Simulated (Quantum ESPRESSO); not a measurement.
# Collinear magnetic orders of LiAg3Ir2O6 with Quantum ESPRESSO

Does LiAg3Ir2O6 prefer parallel or opposed moments?

Main program and level: Quantum ESPRESSO 7.5; PBEsol; plane waves with GBRV 1.5 PBEsol potentials, no spin-orbit coupling.

**1. The structure**

Symmetry: C2/m, No. 12, monoclinic system. Conventional cell: a = 5.287 Å, b = 9.150 Å, c = 6.503 Å, α = 90.00°, β = 106.07°, γ = 90.00°. Nearest to Li lie 6 O at 2.04 to 2.16 Å. Ag has 2 O at 2.09 Å nearest. Nearest to Ag lie 2 O at 1.94 Å. Nearest to Ir lie 6 O at 2.03 to 2.11 Å. Nearest to O lie 1 Ag at 1.94 Å and 2 Ir at 2.11 Å and 1 Li at 2.16 Å. Nearest to O lie 2 Ir at 2.03 to 2.07 Å and 1 Li at 2.04 Å and 1 Ag at 2.09 Å. Farther neighbours and most contacts between anions are not listed.

The cell comes from the Crystallography Open Database.

**2. Run 1, typed as ferro ++**

The signs are those of the starting moments on the seeded atoms, the atoms that are given a moment.

File pw.in:

```
&CONTROL
  calculation = 'scf'
  prefix = 'pwscf'
  outdir = './tmp'
  pseudo_dir = './pseudo'
  disk_io = 'nowf'
/
&SYSTEM
  ibrav = 0
  nat = 12
  ntyp = 4
  ecutwfc = 40
  ecutrho = 280
  nbnd = 81
  occupations = 'smearing'
  smearing = 'fd'
  degauss = 0.00367493
  nspin = 2
  starting_magnetization(1) = 0
  starting_magnetization(2) = 0
  starting_magnetization(3) = 0.0667
  starting_magnetization(4) = 0
/
&ELECTRONS
  conv_thr = 2.4d-08
  electron_maxstep = 150
  mixing_beta = 0.3
/
ATOMIC_SPECIES
Li      6.9400 li_pbesol_v1.4.uspp.F.UPF
Ag    107.8682 ag_pbesol_v1.4.uspp.F.UPF
Ir    192.2170 ir_pbesol_v1.2.uspp.F.UPF
O      15.9990 o_pbesol_v1.2.uspp.F.UPF
CELL_PARAMETERS angstrom
   2.6433500000   -4.5750500000    0.0000000000
   2.6433500000    4.5750500000    0.0000000000
  -1.7995602007    0.0000000000    6.2490472941
ATOMIC_POSITIONS crystal
Li      0.0000000000    0.0000000000    0.0000000000
Ag      0.1680000000    0.8320000000    0.5000000000
Ag      0.8320000000    0.1680000000    0.5000000000
Ag      0.5000000000    0.5000000000    0.5000000000
Ir      0.6661000000    0.3339000000    0.0000000000
Ir      0.3339000000    0.6661000000    0.0000000000
O       0.4050000000    0.4050000000    0.1900000000
O       0.5950000000    0.5950000000    0.8100000000
O       0.0630000000    0.7270000000    0.1660000000
O       0.2730000000    0.9370000000    0.8340000000
O       0.9370000000    0.2730000000    0.8340000000
O       0.7270000000    0.0630000000    0.1660000000
K_POINTS automatic
4 4 4 0 0 0
```

Command:

```
$ OMP_NUM_THREADS=1 mpirun -n 4 pw.x -nk 4 -in pw.in > pw.out
```

What it wrote:

```text
Program PWSCF v.7.5 starts

     Message from routine setup:
     using ibrav=0 with symmetry is DISCOURAGED, use correct ibrav instead

     K-points division:     npool     =       4
     Subspace diagonalization in iterative solution of the eigenvalue problem:

     G-vector sticks info
     --------------------
     sticks:   dense  smooth     PW     G-vecs:    dense   smooth      PW
     Sum        1921    1099    349                80675    34805    6159

     Using Slab Decomposition

     bravais-lattice index     =            0
     lattice parameter (alat)  =       9.9849  a.u.
     unit-cell volume          =    1019.9783 (a.u.)^3
     number of atoms/cell      =           12
     number of atomic types    =            4
     number of electrons       =       126.00
     number of Kohn-Sham states=           81
     kinetic-energy cutoff     =      40.0000  Ry
     charge density cutoff     =     280.0000  Ry
     scf convergence threshold =      2.4E-08
     mixing beta               =       0.3000
     number of iterations used =            8  plain     mixing
     Exchange-correlation= SLA  PW   PSX  PSC
                           (   1   4  10   8   0   0   0)

     celldm(1)=   9.984906  celldm(2)=   0.000000  celldm(3)=   0.000000
     celldm(4)=   0.000000  celldm(5)=   0.000000  celldm(6)=   0.000000

     crystal axes: (cart. coord. in units of alat)
               a(1) = (   0.500276  -0.865866   0.000000 )
               a(2) = (   0.500276   0.865866   0.000000 )
               a(3) = (  -0.340582   0.000000   1.182684 )

     reciprocal axes: (cart. coord. in units 2 pi/alat)
               b(1) = (  0.999449 -0.577457  0.287815 )
               b(2) = (  0.999449  0.577457  0.287815 )
               b(3) = ( -0.000000  0.000000  0.845534 )

     PseudoPot. # 1 for Li read from file:
     li_pbesol_v1.4.uspp.F.UPF
     Pseudo is Ultrasoft, Zval =  3.0
     Generated by new atomic code, or converted to UPF format
     Using radial grid of  751 points,  5 beta functions with:
                l(1) =   0
                l(2) =   0
                l(3) =   0
                l(4) =   1
                l(5) =   1
     Q(r) pseudized with 10 coefficients,  rinner =    1.150   1.150   1.150

     PseudoPot. # 2 for Ag read from file:
     ag_pbesol_v1.4.uspp.F.UPF
     Pseudo is Ultrasoft + core correction, Zval = 19.0
     Generated by new atomic code, or converted to UPF format
     Using radial grid of  887 points,  6 beta functions with:
                l(1) =   0
                l(2) =   0
                l(3) =   1
                l(4) =   1
                l(5) =   2
                l(6) =   2
     Q(r) pseudized with  6 coefficients,  rinner =    1.300   1.300   1.300
                                                       1.300   1.300

     PseudoPot. # 3 for Ir read from file:
     ir_pbesol_v1.2.uspp.F.UPF
     Pseudo is Ultrasoft + core correction, Zval = 15.0
     Generated by new atomic code, or converted to UPF format
     Using radial grid of  983 points,  7 beta functions with:
                l(1) =   0
                l(2) =   0
                l(3) =   1
                l(4) =   1
                l(5) =   1
                l(6) =   2
                l(7) =   2
     Q(r) pseudized with  8 coefficients,  rinner =    1.400   1.400   1.400
                                                       1.400   1.400

     PseudoPot. # 4 for O  read from file:
     o_pbesol_v1.2.uspp.F.UPF
     Pseudo is Ultrasoft + core correction, Zval =  6.0
     Generated by new atomic code, or converted to UPF format
     Using radial grid of  737 points,  5 beta functions with:
                l(1) =   0
                l(2) =   0
                l(3) =   1
                l(4) =   1
                l(5) =   2
     Q(r) pseudized with  8 coefficients,  rinner =    0.900   0.900   0.900
                                                       0.900   0.900

     atomic species   valence    mass     pseudopotential
     Li                3.00     6.94000     Li( 1.00)
     Ag               19.00   107.86820     Ag( 1.00)
     Ir               15.00   192.21700     Ir( 1.00)
     O                 6.00    15.99900     O ( 1.00)

     Starting magnetic structure
     atomic species   magnetization
     Li              0.000
     Ag              0.000
     Ir              0.067
     O               0.000

      4 Sym. Ops., with inversion, found

   Cartesian axes

     site n.     atom                  positions (alat units)
         1        Li     tau(   1) = (   0.0000000   0.0000000   0.0000000  )
         2        Ag     tau(   2) = (   0.3299850   0.5749351   0.5913420  )
         3        Ag     tau(   3) = (   0.3299850  -0.5749351   0.5913420  )
         4        Ag     tau(   4) = (   0.3299850   0.0000000   0.5913420  )
         5        Ir     tau(   5) = (   0.5002759  -0.2876407   0.0000000  )
         6        Ir     tau(   6) = (   0.5002759   0.2876407   0.0000000  )
         7        O      tau(   7) = (   0.3405129   0.0000000   0.2247099  )
         8        O      tau(   8) = (   0.3194571  -0.0000000   0.9579740  )
         9        O      tau(   9) = (   0.3386814   0.5749351   0.1963255  )
        10        O      tau(  10) = (   0.3212887   0.5749351   0.9863584  )
        11        O      tau(  11) = (   0.3212887  -0.5749351   0.9863584  )
        12        O      tau(  12) = (   0.3386814  -0.5749351   0.1963255  )

     number of k points=    24  Fermi-Dirac smearing, width (Ry)=  0.0037
                       cart. coord. in units 2pi/alat
        k(    1) = (   0.0000000   0.0000000   0.0000000), wk =   0.0156250
        k(    2) = (   0.0000000   0.0000000   0.2113836), wk =   0.0312500
        k(    3) = (   0.0000000   0.0000000  -0.4227672), wk =   0.0156250
        k(    4) = (   0.2498621   0.1443641   0.0719537), wk =   0.0625000
        k(    5) = (   0.2498621   0.1443641   0.2833373), wk =   0.0625000
        [... 19 further k-points ...]

     Dense  grid:    80675 G-vectors     FFT dimensions: (  54,  54,  72)

     Smooth grid:    34805 G-vectors     FFT dimensions: (  45,  45,  50)

     Check: negative core charge=   -0.000002
     Generating pointlists ...
     new r_m :   0.1594 (alat units)  1.5915 (a.u.) for type    1
     new r_m :   0.1513 (alat units)  1.5107 (a.u.) for type    2
     new r_m :   0.1583 (alat units)  1.5802 (a.u.) for type    3
     new r_m :   0.1513 (alat units)  1.5107 (a.u.) for type    4

     Initial potential from superposition of free atoms

     starting charge     123.0490, renormalised to     126.0000

     negative rho (up, down):  3.920E-01 3.428E-01
     Starting wfcs are   92 randomized atomic wfcs

     Self-consistent Calculation

     iteration #  1     ecut=    40.00 Ry     beta= 0.30
     Davidson diagonalization with overlap
     ethr =  1.00E-02,  avg # of iterations =  2.9

     negative rho (up, down):  3.600E-01 3.160E-01

     total energy              =   -1454.92834250 Ry
     estimated scf accuracy    <      11.40319499 Ry

     total magnetization       =     1.11 Bohr mag/cell
     absolute magnetization    =     1.26 Bohr mag/cell

     iteration #  2     ecut=    40.00 Ry     beta= 0.30
     Davidson diagonalization with overlap
     ethr =  9.05E-03,  avg # of iterations =  2.0

     negative rho (up, down):  3.520E-01 3.086E-01

     total energy              =   -1457.25959979 Ry
     estimated scf accuracy    <       0.87402141 Ry

     total magnetization       =     1.56 Bohr mag/cell
     absolute magnetization    =     1.68 Bohr mag/cell

     iteration #  3     ecut=    40.00 Ry     beta= 0.30
     Davidson diagonalization with overlap
     ethr =  6.94E-04,  avg # of iterations =  3.9

     negative rho (up, down):  3.487E-01 3.080E-01

     total energy              =   -1457.36657845 Ry
     estimated scf accuracy    <       0.16363081 Ry

     total magnetization       =     1.21 Bohr mag/cell
     absolute magnetization    =     1.32 Bohr mag/cell

     [... further iterations left out ...]

     iteration # 12     ecut=    40.00 Ry     beta= 0.30
     Davidson diagonalization with overlap
     ethr =  1.10E-09,  avg # of iterations =  3.4

     negative rho (up, down):  3.380E-01 2.995E-01

     total energy              =   -1457.38528164 Ry
     estimated scf accuracy    <       0.00000078 Ry

     total magnetization       =     1.59 Bohr mag/cell
     absolute magnetization    =     1.70 Bohr mag/cell

     iteration # 13     ecut=    40.00 Ry     beta= 0.30
     Davidson diagonalization with overlap
     ethr =  6.19E-10,  avg # of iterations =  2.0

     negative rho (up, down):  3.380E-01 2.994E-01

     total energy              =   -1457.38528193 Ry
     estimated scf accuracy    <       0.00000016 Ry

     total magnetization       =     1.59 Bohr mag/cell
     absolute magnetization    =     1.70 Bohr mag/cell

     iteration # 14     ecut=    40.00 Ry     beta= 0.30
     Davidson diagonalization with overlap
     ethr =  1.29E-10,  avg # of iterations =  2.8

     negative rho (up, down):  3.380E-01 2.994E-01

     total energy              =   -1457.38528206 Ry
     estimated scf accuracy    <       0.00000008 Ry

     total magnetization       =     1.59 Bohr mag/cell
     absolute magnetization    =     1.70 Bohr mag/cell

     iteration # 15     ecut=    40.00 Ry     beta= 0.30
     Davidson diagonalization with overlap
     ethr =  6.66E-11,  avg # of iterations =  2.0

     negative rho (up, down):  3.381E-01 2.994E-01

     Magnetic moment per site  (integrated on atomic sphere of radius R)
     atom   1 (R=0.159)  charge=  2.1688  magn=  0.0054
     atom   2 (R=0.151)  charge= 14.7490  magn=  0.0145
     atom   3 (R=0.151)  charge= 14.7490  magn=  0.0145
     atom   4 (R=0.151)  charge= 14.7245  magn=  0.0311
     atom   5 (R=0.158)  charge=  9.9026  magn=  0.3955
     atom   6 (R=0.158)  charge=  9.9026  magn=  0.3955
     atom   7 (R=0.151)  charge=  5.2809  magn=  0.0737
     atom   8 (R=0.151)  charge=  5.2809  magn=  0.0737
     atom   9 (R=0.151)  charge=  5.2778  magn=  0.0552
     atom  10 (R=0.151)  charge=  5.2778  magn=  0.0552
     atom  11 (R=0.151)  charge=  5.2778  magn=  0.0552
     atom  12 (R=0.151)  charge=  5.2778  magn=  0.0552

     End of self-consistent calculation

     [... lines left out ...]
     the Fermi energy is    11.7560 ev

!    total energy              =   -1457.38528215 Ry
     estimated scf accuracy    <       0.00000002 Ry
     smearing contrib. (-TS)   =      -0.00425736 Ry
     internal energy E=F+TS    =   -1457.38102479 Ry

     The total energy is F=E-TS. E is the sum of the following terms:
     one-electron contribution =    -607.38781727 Ry
     hartree contribution      =     367.36792234 Ry
     xc contribution           =    -232.23284186 Ry
     ewald contribution        =    -985.12828800 Ry

     total magnetization       =     1.59 Bohr mag/cell
     absolute magnetization    =     1.70 Bohr mag/cell

     convergence has been achieved in  15 iterations

=------------------------------------------------------------------------------=
   JOB DONE.
=------------------------------------------------------------------------------=
```

Run time: 94 s. Hardware: 4 MPI ranks of AMD EPYC 9R14 (Zen 4), shared host; peak memory 1.2 GiB; 6.3 min of CPU time.

Spin moment in the atom's sphere by atom:

| atom | spin moment in the atom's sphere (μB) |
| --- | --- |
| Li1 | 0.005 |
| Ag2 | 0.015 |
| Ag3 | 0.015 |
| Ag4 | 0.031 |
| Ir5 | 0.396 |
| Ir6 | 0.396 |
| O7 | 0.074 |
| O8 | 0.074 |
| O9 | 0.055 |
| O10 | 0.055 |
| O11 | 0.055 |
| O12 | 0.055 |

Numbers from this step:

* smearing term TS: 0.05792 eV
* magnetization: 1.594 μB
* absolute magnetization: 1.705 μB
* final state: ferromagnetic

Spin density in the bc plane of the conventional cell at fractional x = 0.000, with atoms of Li and Ag and Ir within 0.2 Å of it.

Ten even steps from '0' (-0.35 e/Å³) to '9' (0.26 e/Å³), each cell a mean:
```
55555578568755677578655555
55555556886555566976555555
55565555665555556665556555
55555555555566655555555555
55555555555566555555555555
55555555555555555555555555
55555555555555555555555555
55555555555566555555555555
55555555555556555555555555
55555555555566555555565555
55555555555556555555555555
55555555555555555555555555
55555555555556555555555555
55555555555566655555555555
55555555655566555655556555
55555556775555556765556555
55555566886655667976555555
55555679139755697079655555
```
Columns run along b (9.2 Å), rows up along c (6.5 Å), edges of the conventional cell, whose origin can differ from the input's. Atoms in or near the plane, at fractional coordinates: Li at (0.00, 0.00), Ag at (0.83, 0.50), Ag at (0.17, 0.50), Ag at (0.50, 0.50), Ir at (0.33, 0.00), Ir at (0.67, 0.00).

Valence density in the bc plane of the conventional cell at fractional x = 0.000, with atoms of Li and Ag and Ir within 0.2 Å of it. It is the smooth field of the valence electrons, not physical close to the nuclei.

Ten steps, logarithmic in the rise over the least value, from '0' (-6 e/Å³) to '9' (12 e/Å³), each cell a mean:
```
97777788888777788888777778
77777778888777778887777777
77778877777788777777788777
77788877777788877777788777
77777777777788777777777777
77777777777777777777777777
77778877777788777777788777
77899987777899877777899877
77899987777999987778999977
77899987777899987778999877
77789877777888877777888877
77777777777777777777777777
77777777777777777777777777
77778777777788877777788777
77788877777788877777788777
77778777887777778887787777
87777778988777788988777777
98777788678777788088777779
```
Columns run along b (9.2 Å), rows up along c (6.5 Å), edges of the conventional cell, whose origin can differ from the input's. Atoms in or near the plane, at fractional coordinates: Li at (0.00, 0.00), Ag at (0.83, 0.50), Ag at (0.17, 0.50), Ag at (0.50, 0.50), Ir at (0.33, 0.00), Ir at (0.67, 0.00).

[end of part 1 of 2]

[Logs and program files are shortened in this print: banners, set-up blocks, solver, clock and traceback lines can be left out without a mark of their own.]

[Logs are printed without paths, hosts, clocks, repeated set-up lines and the standing remarks that a program may print on its own settings, such as how far it seeks lower states.]

[Hosts, paths, dates, database ids (printed as entryN), source tags and the programs' standing remarks are cut or masked in the printed files.]

[Where a cell is said to come from a database of computed structures, the database is the Materials Project.]
